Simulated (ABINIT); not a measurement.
# Diamond (Fd-3m, 2 atoms a cell): G0W0 with ABINIT, start to end

Aim: the G0W0 gap of Diamond (Fd-3m, 2 atoms a cell) on PBE, step by step.

Program: ABINIT 10.8.3. Level of theory: PBE and many-body steps on it, plane waves. Results are calculated unless marked as measured.

**Experimental background.**

- Gap 5.47 eV: experimental band gap used as input; bulk crystal (quoted in “Enhanced Electron Emission Performance and Air‐Surface Stability in ScO‐Terminated Diamond for Thermionic Energy Converters”, 2024, pmc:11600692).

- Gap 5.5 eV: band gap, experimental literature value; bulk crystal (quoted in “Fermi level pinning by defects can explain the large reported carbon 1s binding energy variations in diamond”, 2019, arxiv:1902.02958).

### Step 1. Set-up

The structure is cubic, space group Fd-3m (No. 227). The conventional cell has a = 3.567 Å, b = 3.567 Å, c = 3.567 Å, α = 90.00°, β = 90.00°, γ = 90.00°. Nearest to C lie 4 C at 1.54 Å.

Coordinates:

```cif
data_structure
_symmetry_space_group_name_H-M 'Fd-3m:1'
_symmetry_Int_Tables_number 227
_cell_length_a 3.5667
_cell_length_b 3.5667
_cell_length_c 3.5667
_cell_angle_alpha 90.000
_cell_angle_beta 90.000
_cell_angle_gamma 90.000
_cell_volume 45.37
loop_
_atom_site_label
_atom_site_type_symbol
_atom_site_symmetry_multiplicity
_atom_site_Wyckoff_symbol
_atom_site_fract_x
_atom_site_fract_y
_atom_site_fract_z
_atom_site_occupancy
C1 C 8 b 0.00000 0.00000 0.50000 1
```

The cell and positions come from the Crystallography Open Database and are kept as given unless a step says otherwise.

### Step 2. Ground state

This step: ABINIT 10.8.3; DFT, PBE, plane waves, norm-conserving pseudopotentials.

The ground-state density comes first.

The input, run.abi:

```
acell 3*1.0 Angstrom
rprim 
  -0.000000000000 1.783370000000 1.783370000000
  1.783370000000 -0.000000000000 1.783370000000
  1.783370000000 1.783370000000 0.000000000000
ntypat 1
znucl 6
natom 2
typat 1 1
xred 
  -0.000000000000 0.000000000000 0.000000000000
  0.250000000000 0.250000000000 0.250000000000
pp_dirpath "pseudos"
pseudos "C.upf"
ecut 37
ngkpt 10 10 10
nshiftk 1
shiftk 0 0 0
kptopt 1
chksymbreak 0
nband 9
occopt 1
tolvrs 1e-10
nstep 60
prtwf 0
optforces 0
optstress 0
indata_prefix "in"
outdata_prefix "out"
tmpdata_prefix "tmp"
```

Run with:

```sh
$ OMP_NUM_THREADS=1 mpirun -n 8 abinit run.abi > log
```

Numbers of over 12 decimals in the logs are rounded to 6 here.

The program printed:

```text
.Version 10.8.3 of ABINIT. v10.8.2 released Aug 2026.

 Symmetries : space group Fd -3 m (#227); Bravais cF (face-center cubic)
================================================================================
 Values of the parameters that define the memory need of the present run
     intxc =       0    ionmov =       0      iscf =       7    lmnmax =       4
     lnmax =       4     mgfft =      30  mpssoang =       2    mqgrid =    3001
     natom =       2  nloc_mem =       1    nspden =       1   nspinor =       1
    nsppol =       1      nsym =      48    n1xccc =    2501    ntypat =       1
    occopt =       1   xclevel =       2
-    mband =           9        mffmem =           1         mkmem =           6
       mpw =         845          nfft =       27000          nkpt =          47
================================================================================
  Rough estimation (10% accuracy) of disk space for files :
================================================================================

--------------------------------------------------------------------------------
------------- Echo of variables that govern the present computation ------------
--------------------------------------------------------------------------------
 -outvars: echo values of preprocessed input variables --------
            acell      1.8897261259E+00  1.8897261259E+00  1.8897261259E+00 Bohr

      chksymbreak           0
             ecut      3.70000000E+01 Hartree
-          fftalg         312

              ixc     -101130
              kpt      0.00000000E+00  0.00000000E+00  0.00000000E+00
                       1.00000000E-01  0.00000000E+00  0.00000000E+00
                       2.00000000E-01  0.00000000E+00  0.00000000E+00
                       3.00000000E-01  0.00000000E+00  0.00000000E+00
                       4.00000000E-01  0.00000000E+00  0.00000000E+00
                       5.00000000E-01  0.00000000E+00  0.00000000E+00
                       1.00000000E-01  1.00000000E-01  0.00000000E+00
                       2.00000000E-01  1.00000000E-01  0.00000000E+00
                       3.00000000E-01  1.00000000E-01  0.00000000E+00
   [... 36 further rows ...]
                      -3.00000000E-01  4.00000000E-01  2.00000000E-01
                      -3.00000000E-01  5.00000000E-01  2.00000000E-01
         kptrlatt       10    0    0      0   10    0      0    0   10
          kptrlen      4.76601409E+01
P           mkmem           6
            natom           2
            nband           9
            ngfft          30      30      30
             nkpt          47
            nstep          60
             nsym          48
           ntypat           1
              occ      2.000000  2.000000  2.000000  2.000000  0.000000  0.000000
[...]
optforces           0
        optstress           0
            prtwf           0
            rprim     -0.0000000000E+00  1.7833700000E+00  1.7833700000E+00
[...]
spgroup         227

           tolvrs      1.00000000E-10

             xred      0.0000000000E+00  0.0000000000E+00  0.0000000000E+00
[...]
znucl        6.00000

================================================================================

 chkinp: Checking input parameters for consistency.

================================================================================
== DATASET  1 ==================================================================
-   mpi_nproc: 8, omp_nthreads: 1 (-1 if OMP is not activated)

--- !DatasetInfo
iteration_state: {dtset: 1, }
dimensions: {natom: 2, nkpt: 47, mband: 9, nsppol: 1, nspinor: 1, nspden: 1, mpw: 845, }
cutoff_energies: {ecut:  37.0, pawecutdg:  -1.0, }
electrons: {nelect:   8.00000000E+00, charge:   0.00000000E+00, occopt:   1.00000000E+00, tsmear:   1.00000000E-02, }

 Real(R)+Recip(G) space primitive vectors, cartesian coordinates (Bohr,Bohr^-1):
 R(1)=  0.0000000  3.3700809  3.3700809  G(1)= -0.1483644  0.1483644  0.1483644
 R(2)=  3.3700809  0.0000000  3.3700809  G(2)=  0.1483644 -0.1483644  0.1483644
 R(3)=  3.3700809  3.3700809  0.0000000  G(3)=  0.1483644  0.1483644 -0.1483644
 Unit cell volume ucvol=  7.6551017E+01 bohr^3
 Angles (23,13,12)=  6.00000000E+01  6.00000000E+01  6.00000000E+01 degrees

 getcut: wavevector=  0.0000  0.0000  0.0000  ngfft=  30  30  30
         ecut(hartree)=     37.000   => boxcut(ratio)=   2.30135

 getcut : COMMENT -
  Note that boxcut > 2.2 ; recall that boxcut=Gcut(box)/Gcut(sphere) = 2
  is sufficient for exact treatment of convolution.
  Such a large boxcut is a waste : you could raise ecut
  e.g. ecut=   48.989798 Hartrees makes boxcut=2

--- Pseudopotential description ------------------------------------------------
- C Generated using ONCVPSP code by D. R. Hamann
-  6.00000   4.00000  171031                  znucl, zion, pspdat
12 -101130 1 -1 1248                          pspcod,pspxc,lmax,lloc,mmax
     nproj     2     2
  pspatm : epsatm=    4.31346680
         --- l  ekb(1:nproj) -->
[...]
1   -4.199961   -0.877517
 pspatm: atomic psp has been read  and splines computed

   6.90154688E+01                                ecore*ucvol(ha*bohr**3)
--------------------------------------------------------------------------------

_setup2: Arith. and geom. avg. npw (full set) are     822.485     822.457

================================================================================

--- !BeginCycle
iteration_state: {dtset: 1, }
solver: {iscf: 7, nstep: 60, nline: 4, wfoptalg: 0, }
tolerances: {tolvrs: 1.00E-10, }

     iter   Etot(hartree)      deltaE(h)  residm     vres2
 ETOT  1  -12.022012644239    -1.202E+01 1.536E-01 4.594E+01
 ETOT  2  -12.037397158723    -1.538E-02 8.428E-03 1.506E-01
 ETOT  3  -12.037407731185    -1.057E-05 4.063E-03 4.423E-03
 ETOT  4  -12.037408007989    -2.768E-07 3.688E-03 5.608E-05
 ETOT  5  -12.037408010338    -2.349E-09 8.736E-04 9.324E-08
 ETOT  6  -12.037408010340    -2.011E-12 3.766E-04 3.376E-10
 ETOT  7  -12.037408010340     9.415E-14 1.630E-04 1.540E-12

 At SCF step    7       vres2   =  1.54E-12 < tolvrs=  1.00E-10 =>converged.

--- !ResultsGS
iteration_state: {dtset: 1, }
comment   : Summary of ground state results
lattice_vectors:
- [ -0.0000000,   3.3700809,   3.3700809, ]
- [  3.3700809,  -0.0000000,   3.3700809, ]
- [  3.3700809,   3.3700809,   0.0000000, ]
lattice_lengths: [   4.76601,    4.76601,    4.76601, ]
lattice_angles: [ 60.000,  60.000,  60.000, ] # degrees, (23, 13, 12)
lattice_volume:   7.6551017E+01
convergence: {deltae:  9.415E-14, res2:  1.540E-12, residm:  1.630E-04, diffor:  0.000E+00, }
etotal    :  -1.20374080E+01
entropy   :   0.00000000E+00
fermie    :   3.78251972E-01
cartesian_stress_tensor: null
pressure_GPa: null
xred      :
- [  0.0000E+00,   0.0000E+00,   0.0000E+00,  C]
- [  2.5000E-01,   2.5000E-01,   2.5000E-01,  C]
cartesian_forces: null
force_length_stats: {min: null, max: null, mean: null, }

 Integrated electronic density in atomic spheres:
 ------------------------------------------------
 Atom  Sphere_radius  Integrated_density
    1        2.00000          4.70847033
    2        2.00000          4.67055731
================================================================================

 ----iterations are completed or convergence reached----

 Mean square residual over all n,k,spin=   13.101E-07; max=  16.296E-05
 reduced coordinates (array xred) for    2 atoms
       0.000000000000      0.000000000000      0.000000000000
       0.250000000000      0.250000000000      0.250000000000
 rms dE/dt=  0.0000E+00; max dE/dt=  0.0000E+00; dE/dt below (all hartree)
    1       0.000000000000      0.000000000000      0.000000000000
    2       0.000000000000      0.000000000000      0.000000000000

 cartesian coordinates (angstrom) at end:
    1      0.000000     0.000000     0.000000
    2      0.891685     0.891685     0.891685
 length scales=  1.889726125908  1.889726125908  1.889726125908 bohr
              =  1.000000000000  1.000000000000  1.000000000000 angstroms
 prteigrs : about to open file out_EIG
 Fermi (or HOMO) energy (hartree) =   0.37825   Average Vxc (hartree)=  -0.49368
 Eigenvalues (hartree) for nkpt=  47  k points:
 kpt#   1, nband=  9, wtk=  0.00100, kpt=  0.0000  0.0000  0.0000 (reduced coord)
  -0.41145    0.37825    0.37825    0.37825    0.58499    0.58499    0.58499    0.86809
   1.08739
 prteigrs : prtvol=0 or 1, do not print more k-points.

--- !EnergyTerms
iteration_state     : {dtset: 1, }
comment             : Components of total free energy in Hartree
kinetic             :  8.47301406351088E+00
hartree             :  9.65946945363361E-01
xc                  : -4.34005573698495E+00
Ewald energy        : -1.27873442426994E+01
psp_core            :  9.01561743076947E-01
local_psp           : -4.68416309048939E+00
non_local_psp       : -5.66367692117671E-01
total_energy        : -1.20374080103402E+01
total_energy_eV     : -3.27554558769834E+02
band_energy         :  3.84676948223961E-01

== END DATASET(S) ==============================================================
================================================================================

 -outvars: echo values of variables after computation  --------
           etotal     -1.2037408010E+01
            nband           9
             nkpt          47
          spgroup         227
 [... the other variables as echoed above ...]

 Calculation completed.
```

It took 3.8 s on 8 MPI ranks of Arm Neoverse N1, shared host; peak memory 0.46 GiB; 29 s of CPU time.

Numbers from this step:

```yaml
total_energy: -327.5546 eV
gap: 4.229 eV
k_of_the_valence_top: 0, 0, 0
k_of_the_conduction_bottom: 0.4, 0.4, 0
least_direct_gap: 5.626 eV
```

The gap is indirect, with the least direct gap 1.40 eV higher.

(Continued in part 2 of 3.)

[Paths, hosts, dates, memory and timing lines, banners, echoed tables and standing remarks are left out of the program output.]

[Logs are printed without paths, hosts, clocks, repeated set-up lines and the standing remarks that a program may print on its own settings, such as how far it seeks lower states.]

[Runs of the session that timed out or met a known fault of the program may be left out.]

[Hosts, paths, dates, database ids (printed as entryN), source tags and the programs' standing remarks are cut or masked in the printed files.]

[G0W0 gaps are taken among the corrected bands and points alone; a level outside them can change the order at an edge.]

[Where the unnamed code stands beside ABINIT at settings called matched, ABINIT's density can come from a denser mesh and the files from another edition; pairs whose starting gaps differed by over 0.03 eV were left out, so agreement reads better than it is.]
